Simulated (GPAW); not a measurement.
# Near-edge structure at the N K edge of Nb2N (P-3m1), part 2 of 3

What does one-electron theory with a core hole give for the N K edge of Nb2N (P-3m1)?

GPAW 26.7.0; X-ray absorption from dipole matrix elements to empty bands, plane-wave PAW LDA.

So far. Step 2 (The field without a hole): The mesh shows no gap, so the system is treated as a metal and the core electron is put at the Fermi level (neutral cell). Step 3 (Spectrum without a core hole, N atom 3): Main maxima below 24 eV (height): 1.7 eV (1.89), 4.1 eV (2.01), 7.7 eV (0.81), 10.8 eV (1.01) and 13.8 eV (0.82). A K edge sees empty p states; the first features are N p mixed into the empty d states of the Nb neighbours, and the broad ones above probably into the cations' higher empty bands.

### Step 5. Spectrum with XCH, N atom 3

The holes are 7.3 Å apart. In GPAW the data set carries the hole's charge, so charge=0 means a charged cell and charge=-1 a neutral one. The excited electron is kept in the cell, where it fills the lowest empty states and screens the hole. After the field has converged, empty bands are computed with the density fixed and the dipole matrix elements are summed.

Contents of xas.py:

```python
import numpy as np
from ase import Atoms
from ase.parallel import parprint, paropen
from gpaw import GPAW, PW, FermiDirac, Mixer, MixerDif, setup_paths
from gpaw.test import gen
setup_paths.insert(0, '.')
gen('N', name='fch1s', xcname='LDA', corehole=(1, 0, 1), write_xml=True)
from gpaw.mpi import world
world.barrier()

atoms = Atoms('Nb16N8',
    cell=[[-4.73613009, -2.73440598, -4.856693],
     [4.73613009, 2.73440598, -4.856693],
     [3.15742006, -5.46881197, -4.856693]],
    scaled_positions=[[0.66787667, 0.83454333, 0.75],
     [0.16787667, 0.33454333, 0.75],
     [0.91787667, 0.08454333, 0.25],
     [0.79287667, 0.45954333, 0],
     [0.29287667, 0.95954333, 0],
     [0.41787667, 0.58454333, 0.25],
     [0.04287667, 0.70954333, 0.5],
     [0.54287667, 0.20954333, 0.5],
     [0.70712333, 0.04045667, 0],
     [0.20712333, 0.54045667, 0],
     [0.95712333, 0.29045667, 0.5],
     [0.83212333, 0.66545667, 0.25],
     [0.33212333, 0.16545667, 0.25],
     [0.45712333, 0.79045667, 0.5],
     [0.08212333, 0.91545667, 0.75],
     [0.58212333, 0.41545667, 0.75],
     [0.75, 0.75, 0],
     [0.25, 0.25, 0],
     [0, 0, 0.5],
     [0.875, 0.375, 0.25],
     [0.375, 0.875, 0.25],
     [0.5, 0.5, 0.5],
     [0.125, 0.625, 0.75],
     [0.625, 0.125, 0.75]],
    pbc=True)
atoms.calc = calc = GPAW(legacy_gpaw=True, mode=PW(500, force_complex_dtype=True), xc='LDA', setups={16: 'fch1s'},
    kpts={'size': (3, 3, 3), 'gamma': True}, occupations=FermiDirac(0.1),
    charge=-1, mixer=Mixer(0.1, 5, 50), maxiter=150,
    convergence={'density': 0.0001, 'eigenstates': 1e-6}, txt='scf.txt')
energy = atoms.get_potential_energy() + calc.get_reference_energy()
ef = calc.get_fermi_level()
out = dict(energy=energy, fermi=ef, forces=atoms.get_forces().tolist())
parprint(f'all-electron energy {energy:.4f} eV, Fermi level {ef:.4f} eV')
ev = np.array([[calc.get_eigenvalues(k, s) for k in range(len(calc.get_ibz_k_points()))] for s in range(calc.get_number_of_spins())])
out['homo'], out['lumo'], out['counts'] = ev[ev < ef].max(), ev[ev > ef].min(), sorted(set((ev < ef).sum((0, 2)).tolist()))
out['filled'] = (ev[:, 0] < ef).sum(1).tolist()

from ase.units import Ha
from gpaw.xas import dipole_matrix_elements
nb = int(calc.get_number_of_electrons() / 2) + 282
top, nb = nb, nb + 8 + nb // 12
nscf = calc.fixed_density(kpts={'size': (3, 3, 3), 'gamma': True}, nbands=nb,
    convergence={'bands': top, 'eigenstates': 5e-3}, maxiter=60, txt='nscf.txt')
cell = atoms.cell.array
ops = [cell.T @ U.T @ np.linalg.inv(cell.T) for U in nscf.wfs.kd.symmetry.op_scc]
E = np.arange(-6, 34, 0.1)
fwhm = np.interp(E, [4, 25], [0.9, 3.5])
Y, X, zero, highest = 0, 0, 1e9, 1e9
for spin in range(nscf.get_number_of_spins()):
    wfs = nscf.wfs
    mine = wfs.bd.get_slice()  # this rank's bands
    A = dipole_matrix_elements(wfs.setups[16])
    eps = np.zeros((wfs.kd.nibzkpts, nb))
    d = np.zeros((3, A.shape[1], wfs.kd.nibzkpts, nb), complex)
    for kpt in wfs.kpt_u:
        if kpt.s == spin and 16 in kpt.P_ani:
            eps[kpt.k, mine] = kpt.eps_n * Ha
            d[:, :, kpt.k, mine] = (kpt.weight * wfs.nspins / 2) ** 0.5 * np.inner(A, kpt.P_ani[16])
    world.sum(eps)
    world.sum(d)
    T = np.einsum('amkn,bmkn->abkn', d, d.conj()).real
    T = sum(np.einsum('ai,ijkn,bj->abkn', R, T, R) for R in ops) / len(ops)
    empty = eps > ef
    zero, highest = min(zero, eps[empty].min()), min(highest, eps[:, top - 1].min())
    lines = [(eps, T, empty)] if spin == 0 else lines + [(eps, T, empty)]
for eps, T, empty in lines:
    f = np.einsum('aakn->akn', T).reshape(3, -1)
    x = eps.ravel() - zero
    w = np.interp(x, E, fwhm) / 2.35482
    g = np.exp(-0.5 * ((E[:, None] - x) / w) ** 2) / (w * (2 * np.pi) ** 0.5)
    Y = Y + (f * empty.ravel()) @ g.T
    X = X + (f * ~empty.ravel()) @ g.T
out.update(E=E.round(2).tolist(), xas=Y.tolist(), xes=X.tolist(), zero=zero, valid=highest - zero, nk=len(eps), nb=nb)
for i in range(0, len(E), 10):
    parprint(f'{E[i]:7.2f}', *(f'{v:10.3e}' for v in Y[:, i]))
import json
with paropen('out.json', 'w') as f:
    json.dump(out, f)
```

On the command line:

```console
$ OMP_NUM_THREADS=1 mpirun -n 4 gpaw python xas.py
```

Numbers of over 12 decimals in the logs are rounded to 6 here.

Log:

```text
Input parameters:
  charge: -1
  convergence: {density: 0.0001,
                eigenstates: 1e-06}
  kpts: {gamma: True,
         size: (3, 3, 3)}
  maxiter: 150
  mixer: {backend: pulay,
          beta: 0.1,
          method: separate,
          nmaxold: 5,
          weight: 50}
  mode: {ecut: 500.0,
         force_complex_dtype: True,
         name: pw}
  occupations: {fixmagmom: False,
                name: fermi-dirac,
                width: 0.1}
  setups: {16: fch1s}

Initialize ...

[... PAW data sets ...]

Reference energy: -1672078.736237  # eV

Spin-paired calculation

[... convergence settings ...]
Symmetries present (total): 2
  [... symmetry matrices ...]

27 k-points: 3 x 3 x 3 Monkhorst-Pack grid
10 k-points in the irreducible part of the Brillouin zone
       k-points in crystal coordinates                weights
   0:     0.00000000    0.00000000    0.00000000          1/27
   1:     0.00000000    0.00000000    0.33333333          2/27
   2:     0.00000000    0.33333333   -0.33333333          2/27
   3:     0.00000000    0.33333333    0.33333333          4/27
   4:     0.33333333   -0.33333333    0.00000000          2/27
   5:     0.33333333   -0.33333333    0.33333333          4/27
   6:     0.33333333    0.00000000   -0.33333333          2/27
   7:     0.33333333    0.00000000    0.33333333          4/27
   8:     0.33333333    0.33333333    0.00000000          4/27
   9:     0.33333333    0.33333333    0.33333333          2/27

Wave functions: Plane wave expansion
  Cutoff energy: 500.000 eV
  Number of coefficients (min, max): 8474, 8529
  Pulay-stress correction: 0.000000 eV/Ang^3 (de/decut=0.000000)
  Using FFTW library
  Wavefunction extrapolation:
    Improved wavefunction reuse through dual PAW basis

Occupation numbers: Fermi-Dirac:
  width: 0.1000  # eV

Eigensolver
   Davidson(niter=2)

Densities:
  Coarse grid: 42*42*42 grid
  Fine grid: 84*84*84 grid
  Total Charge: 0.000000

Density mixing:
  Method: separate
  Backend: pulay
  Linear mixing parameter: 0.1
  old densities: 5
  Width of damping distribution: 1.1
  Damping of long wavelength oscillations: 50

[... Hamiltonian set-up ...]
Number of atoms: 24
Number of atomic orbitals: 240
Number of bands in calculation: 154
Number of valence electrons: 249
Bands to converge: occupied

... initialized

Initializing position-dependent things.

Density initialized from atomic densities
Creating initial wave functions:
  154 bands from LCAO basis set

                  N
                    N  Nb
         Nb      Nb
                           Nb

              Nb      Nb     Nb
        Nb      NbN     NbN
             N      N       N
                 Nb      Nb      Nb
               N
            Nb     Nb

                        Nb

Atomic positions and initial magnetic moments

Positions:
   0 Nb     3.157420   -3.645875  -10.939312    ( 0.0000,  0.0000,  0.0000)
   1 Nb     3.157420   -3.645875   -6.082619    ( 0.0000,  0.0000,  0.0000)
   2 Nb    -3.157420   -3.645875   -6.082619    ( 0.0000,  0.0000,  0.0000)
   3 Nb    -1.578710   -0.911469   -6.082619    ( 0.0000,  0.0000,  0.0000)
   4 Nb     3.157420    1.822937   -6.082619    ( 0.0000,  0.0000,  0.0000)
   5 Nb     1.578710   -0.911469   -6.082619    ( 0.0000,  0.0000,  0.0000)
   6 Nb     4.736130   -0.911469   -6.082619    ( 0.0000,  0.0000,  0.0000)
[...]
21 N      1.578710   -2.734406   -7.285039    ( 0.0000,  0.0000,  0.0000)
  22 N      4.736130   -2.734406   -7.285039    ( 0.0000,  0.0000,  0.0000)
  23 N      0.000000   -5.468812   -7.285039    ( 0.0000,  0.0000,  0.0000)

Unit cell:
           periodic     x           y           z      points  spacing
  1. axis:    yes   -4.736130   -2.734406   -4.856693    42     0.1499
  2. axis:    yes    4.736130    2.734406   -4.856693    42     0.1499
  3. axis:    yes    3.157420   -5.468812   -4.856693    42     0.1504

  Lengths:   7.314053   7.314053   7.966472
  Angles:   66.120431  66.120431  96.785302

Effective grid spacing dv^(1/3) = 0.1654

iter:   1  -335.427319
iter:   2  -306.344447   -0.20  -0.95
iter:   3  -294.628322   -0.35  -1.09
iter:   4  -290.137904   -0.48  -1.24
iter:   5  -289.043860   -1.26  -1.43
iter:   6  -288.860410   -1.82  -1.67
iter:   7  -288.760209   -1.77  -1.87
iter:   8  -288.727652   -2.70  -2.09
iter:   9  -288.716105c  -3.59  -2.42
iter:  10  -288.702748c  -3.08  -2.57
iter:  11  -288.700581c  -3.87  -2.93
iter:  12  -288.700051c  -4.21  -3.21
iter:  13  -288.699973c  -5.11  -3.52
iter:  14  -288.699942c  -5.22  -3.67
iter:  15  -288.699957c  -5.89  -3.83
iter:  16  -288.699933c  -6.42c -3.93
iter:  17  -288.699931c  -6.90c -4.14c

Converged after 17 iterations.

Dipole moment: (-0.014138, -0.008163, -0.228254) |e|*Ang

Energy contributions relative to reference atoms: (reference = -1672078.736237)

Kinetic:        -14.088654
Potential:      -83.079614
External:        +0.000000
XC:            -188.747674
Entropy (-ST):   -0.378388
Local:           -2.594795
SIC:             +0.000000
--------------------------
Free energy:   -288.889125
Extrapolated:  -288.699931

Showing only first 2 kpts
 Kpt  Band  Eigenvalues  Occupancy
  0   122     11.57294    1.93970
  0   123     11.59159    1.92779
  0   124     11.61683    1.90800
  0   125     11.97344    0.73915

  1   122     11.72198    1.75748
  1   123     11.78930    1.57414
  1   124     11.90795    1.06033
[...]
Fermi level: 11.92004

No gap
No difference between direct/indirect transitions

Forces in eV/Ang:
  0 Nb   -0.00544    0.57438   -0.44168
  1 Nb    0.04583    0.08094   -0.72991
  2 Nb    0.09301   -0.00078   -0.72991
  3 Nb   -0.50629   -0.29231   -0.33589
  4 Nb   -0.01967   -0.01136   -0.74584
  5 Nb    0.49470   -0.29190   -0.44168
  6 Nb   -0.04304    0.04203   -0.70707
[...]
21 N     0.04384   -0.07593   -0.00000
 22 N    -0.10777   -0.01976    0.00355
 23 N     0.07099    0.08345   -0.00355
Scalar-relativistic atomic LDA calculation for N (Nitrogen, Z=7)
Core hole in 1s state (1s occupation: 1.0)
300 radial gridpoints.
|------------------------------------------------|
|------------------------------------------------|
[... the atom generator's iteration count ...]

Energy contributions:
-------------------------
Kinetic:      +38.530757
XC:            -4.452581
Potential:    -72.816894
-------------------------
Total:        -38.738717

state      eigenvalue         ekin         rmax
-----------------------------------------------
1s^1.0 :   -16.643762    23.347388        0.145
2s^2.0 :    -1.332146     3.154276        0.915
2p^3.0 :    -0.925852     2.958273        0.782
-----------------------------------------------
(units: Bohr and Hartree)

Generating PAW setup
Kinetic energy of the core from tauc = 23.362075
Cutoffs:
rc(s)=1.140
rc(p)=1.000
rc(d)=1.090
rc(vbar)=1.120
rc(comp)=1.090
rc(nct)=1.140

Kinetic energy of the core states: 23.347388
Charge: 1.0
Core electrons: 1.0
Valence electrons: 5.0
Pseudo-core charge: 0.003881
Shape function alpha=8.417
Pseudo-electron charge 4.904142
state    eigenvalue         norm
--------------------------------
2s(2) :    -1.332146     1.098259
*s    :    -0.332146
2p(3) :    -0.925852     0.901248
*p    :     0.074148
*d    :     0.000000
--------------------------------

Diagonalizing with gridspacing h=0.050

state   all-electron     PAW
-------------------------------
2s:      -1.332146    -1.333594
2p:      -0.925852    -0.929974
*d:                   -0.063788
*f:                   -0.013854
-------------------------------
<dir> UserWarning: Initial realspace grid (40,40,42) inconsistent with symmetries.
  warnings.warn(
<dir> UserWarning: Using symmetrized grid: (42,42,42).

  warnings.warn('Using symmetrized grid: ({},{},{}).\n'.format(*N_c))
<dir> UserWarning: Initial realspace grid (40,40,42) inconsistent with symmetries.
  warnings.warn(
<dir> UserWarning: Using symmetrized grid: (42,42,42).

  warnings.warn('Using symmetrized grid: ({},{},{}).\n'.format(*N_c))
<dir> UserWarning: Initial realspace grid (40,40,42) inconsistent with symmetries.
  warnings.warn(
<dir> UserWarning: Using symmetrized grid: (42,42,42).

  warnings.warn('Using symmetrized grid: ({},{},{}).\n'.format(*N_c))
<dir> UserWarning: Initial realspace grid (40,40,42) inconsistent with symmetries.
  warnings.warn(
<dir> UserWarning: Using symmetrized grid: (42,42,42).

  warnings.warn('Using symmetrized grid: ({},{},{}).\n'.format(*N_c))
all-electron energy -1672367.4362 eV, Fermi level 11.9200 eV
[...]
31.00  8.292e-05  8.216e-05  9.753e-05
  32.00  7.741e-05  7.677e-05  1.114e-04
  33.00  7.963e-05  7.993e-05  1.166e-04
```

Elapsed: 6.8 min, on 4 MPI ranks of Intel Xeon Platinum 8488C (Sapphire Rapids), shared host; peak memory 0.76 GiB.

The N K spectrum, N atom 3, excited-electron core hole (neutral cell) (energy from the lowest empty level; intensity scaled to a mean of 1 over the first 20 eV; polarised curves are means over the symmetry-equivalent atoms):

```csv
E (eV),isotropic,ε ⊥ c,ε ∥ c
-2.0,0.00,0.00,0.00
-1.5,0.00,0.00,0.00
-1.0,0.01,0.01,0.01
-0.5,0.14,0.14,0.13
0.0,0.89,0.93,0.79
0.5,2.12,2.28,1.79
1.0,2.85,2.81,2.95
1.5,2.56,2.36,2.96
2.0,1.82,1.67,2.12
2.5,1.55,1.39,1.87
3.0,1.56,1.41,1.85
3.5,1.70,1.67,1.78
4.0,1.77,1.90,1.51
4.5,1.62,1.85,1.15
5.0,1.38,1.63,0.86
5.5,1.03,1.23,0.61
6.0,0.68,0.79,0.45
6.5,0.51,0.53,0.46
7.0,0.58,0.51,0.71
7.5,0.72,0.58,1.00
8.0,0.74,0.60,1.03
8.5,0.69,0.57,0.92
9.0,0.70,0.60,0.91
9.5,0.83,0.73,1.02
10.0,0.97,0.91,1.09
10.5,1.02,1.04,0.99
11.0,0.96,1.07,0.75
11.5,0.85,1.02,0.51
12.0,0.76,0.95,0.38
12.5,0.73,0.92,0.35
13.0,0.74,0.91,0.42
13.5,0.76,0.88,0.54
14.0,0.75,0.79,0.67
14.5,0.70,0.67,0.76
15.0,0.66,0.59,0.79
15.5,0.63,0.56,0.79
16.0,0.62,0.55,0.77
16.5,0.61,0.55,0.74
17.0,0.58,0.52,0.70
17.5,0.53,0.48,0.63
18.0,0.48,0.43,0.58
18.5,0.45,0.40,0.56
19.0,0.45,0.38,0.58
19.5,0.48,0.39,0.65
20.0,0.52,0.42,0.72
20.5,0.56,0.45,0.78
21.0,0.61,0.50,0.83
21.5,0.64,0.54,0.84
22.0,0.67,0.59,0.84
22.5,0.69,0.63,0.82
23.0,0.70,0.66,0.79
23.5,0.70,0.68,0.75
24.0,0.71,0.71,0.71
24.5,0.72,0.74,0.66
25.0,0.73,0.78,0.62
25.5,0.74,0.83,0.57
26.0,0.76,0.88,0.53
26.5,0.78,0.92,0.49
27.0,0.79,0.96,0.46
27.5,0.80,0.97,0.44
28.0,0.79,0.96,0.45
28.5,0.78,0.93,0.47
29.0,0.76,0.88,0.51
29.5,0.73,0.82,0.56
30.0,0.71,0.75,0.63
30.5,0.70,0.70,0.70
31.0,0.69,0.65,0.77
31.5,0.69,0.62,0.83
32.0,0.70,0.61,0.88
```

Main maxima below 24 eV (height): 1.1 eV (2.88), 3.9 eV (1.78), 7.8 eV (0.75) and 10.5 eV (1.02). 

The total-energy difference is 402.66 eV. One term is added: -7.76 eV, since the hole is spin-paired here and a spin-polarised one costs that much less in the free atom (computed apart). The photon energy is then 394.90 eV. The functional leaves an error in such absolute values: in the free atom LDA prices this hole 3.5 eV below PBE (computed apart), and PBE is itself good to a few eV.

### Step 6. Spectrum with HCH, N atom 3

The holes are 7.3 Å apart. The data set carries half a charge, which charge=0 leaves uncompensated but for the background. Half a hole is Slater's transition state, a compromise that weakens the attraction. After the field has converged, empty bands are computed with the density fixed and the dipole matrix elements are summed.

Changed against the first core-hole run: core hole from full to half.

xas.py: that of step 5 with these lines changed.

```diff
@@ -6,3 +6,3 @@
 setup_paths.insert(0, '.')
-gen('N', name='fch1s', xcname='LDA', corehole=(1, 0, 1), write_xml=True)
+gen('N', name='hch1s', xcname='LDA', corehole=(1, 0, 0.5), write_xml=True)
 from gpaw.mpi import world
@@ -39,5 +39,5 @@
     pbc=True)
-atoms.calc = calc = GPAW(legacy_gpaw=True, mode=PW(500, force_complex_dtype=True), xc='LDA', setups={16: 'fch1s'},
+atoms.calc = calc = GPAW(legacy_gpaw=True, mode=PW(500, force_complex_dtype=True), xc='LDA', setups={16: 'hch1s'},
     kpts={'size': (3, 3, 3), 'gamma': True}, occupations=FermiDirac(0.1),
-    charge=-1, mixer=Mixer(0.1, 5, 50), maxiter=150,
+    charge=0, mixer=Mixer(0.1, 5, 50), maxiter=150,
     convergence={'density': 0.0001, 'eigenstates': 1e-6}, txt='scf.txt')
```

Log:

```text
Input parameters:
  convergence: {density: 0.0001,
                eigenstates: 1e-06}
  kpts: {gamma: True,
         size: (3, 3, 3)}
  maxiter: 150
  mixer: {backend: pulay,
          beta: 0.1,
          method: separate,
          nmaxold: 5,
          weight: 50}
  mode: {ecut: 500.0,
         force_complex_dtype: True,
         name: pw}
  occupations: {fixmagmom: False,
                name: fermi-dirac,
[...]
warnings.warn(
<dir> UserWarning: Using symmetrized grid: (42,42,42).

  warnings.warn('Using symmetrized grid: ({},{},{}).\n'.format(*N_c))
<dir> UserWarning: Using symmetrized grid: (42,42,42).

  warnings.warn('Using symmetrized grid: ({},{},{}).\n'.format(*N_c))
all-electron energy -1672581.4581 eV, Fermi level 11.8529 eV
[...]
32.00  8.847e-05  8.758e-05  1.138e-04
  33.00  8.743e-05  8.733e-05  1.244e-04
[key lines of the parts left out:]
Converged after 17 iterations.
Dipole moment: (-0.007945, -0.004587, -0.120805) |e|*Ang
Free energy:   -285.602405
Fermi level: 11.85288
```

Elapsed: 6.8 min, on 4 MPI ranks; peak memory 0.76 GiB.

| E (eV) | first run | this run |
| --- | --- | --- |
| -2.0 | 0.00 | 0.00 |
| -1.0 | 0.01 | 0.00 |
| 0.0 | 0.89 | 0.50 |
| 1.0 | 2.85 | 2.00 |
| 2.0 | 1.82 | 2.10 |
| 3.0 | 1.56 | 1.60 |
| 4.0 | 1.77 | 1.88 |
| 5.0 | 1.38 | 1.66 |
| 6.0 | 0.68 | 0.99 |
| 7.0 | 0.58 | 0.60 |
| 8.0 | 0.74 | 0.75 |
| 9.0 | 0.70 | 0.67 |
| 10.0 | 0.97 | 0.90 |
| 11.0 | 0.96 | 0.99 |
| 12.0 | 0.76 | 0.80 |
| 13.0 | 0.74 | 0.75 |
| 14.0 | 0.75 | 0.78 |
| 15.0 | 0.66 | 0.69 |
| 16.0 | 0.62 | 0.63 |
| 17.0 | 0.58 | 0.59 |
| 18.0 | 0.48 | 0.49 |
| 19.0 | 0.45 | 0.42 |
| 20.0 | 0.52 | 0.46 |
| 21.0 | 0.61 | 0.54 |
| 22.0 | 0.67 | 0.61 |
| 23.0 | 0.70 | 0.64 |
| 24.0 | 0.71 | 0.65 |
| 25.0 | 0.73 | 0.66 |
| 26.0 | 0.76 | 0.69 |
| 27.0 | 0.79 | 0.72 |
| 28.0 | 0.79 | 0.75 |
| 29.0 | 0.76 | 0.73 |
| 30.0 | 0.71 | 0.69 |
| 31.0 | 0.69 | 0.65 |
| 32.0 | 0.70 | 0.65 |

The scaled spectrum changes by 20 % r.m.s. A shift of +0.4 eV leaves 10 %. The highest intensity below 16 eV goes from 1.1 eV (2.88) to 1.5 eV (2.47).

[end of part 2 of 3]

[Banner, clock and machine lines of the logs are left out without a mark of their own.]

[Logs are printed without paths, hosts, clocks, repeated set-up lines and the standing remarks that a program may print on its own settings, such as how far it seeks lower states.]

[Hosts, paths, dates, database ids (printed as entryN), source tags and the programs' standing remarks are cut or masked in the printed files.]

[Lists of maxima count a maximum above −3 eV only where it reaches 4 % of the highest in the window and stands out from its surroundings by 2 % of it (1.5 % where it reaches 55 %); shoulders and weaker maxima are passed over, and of the rest the first, up to two pre-edge ones and the few strongest are named.]
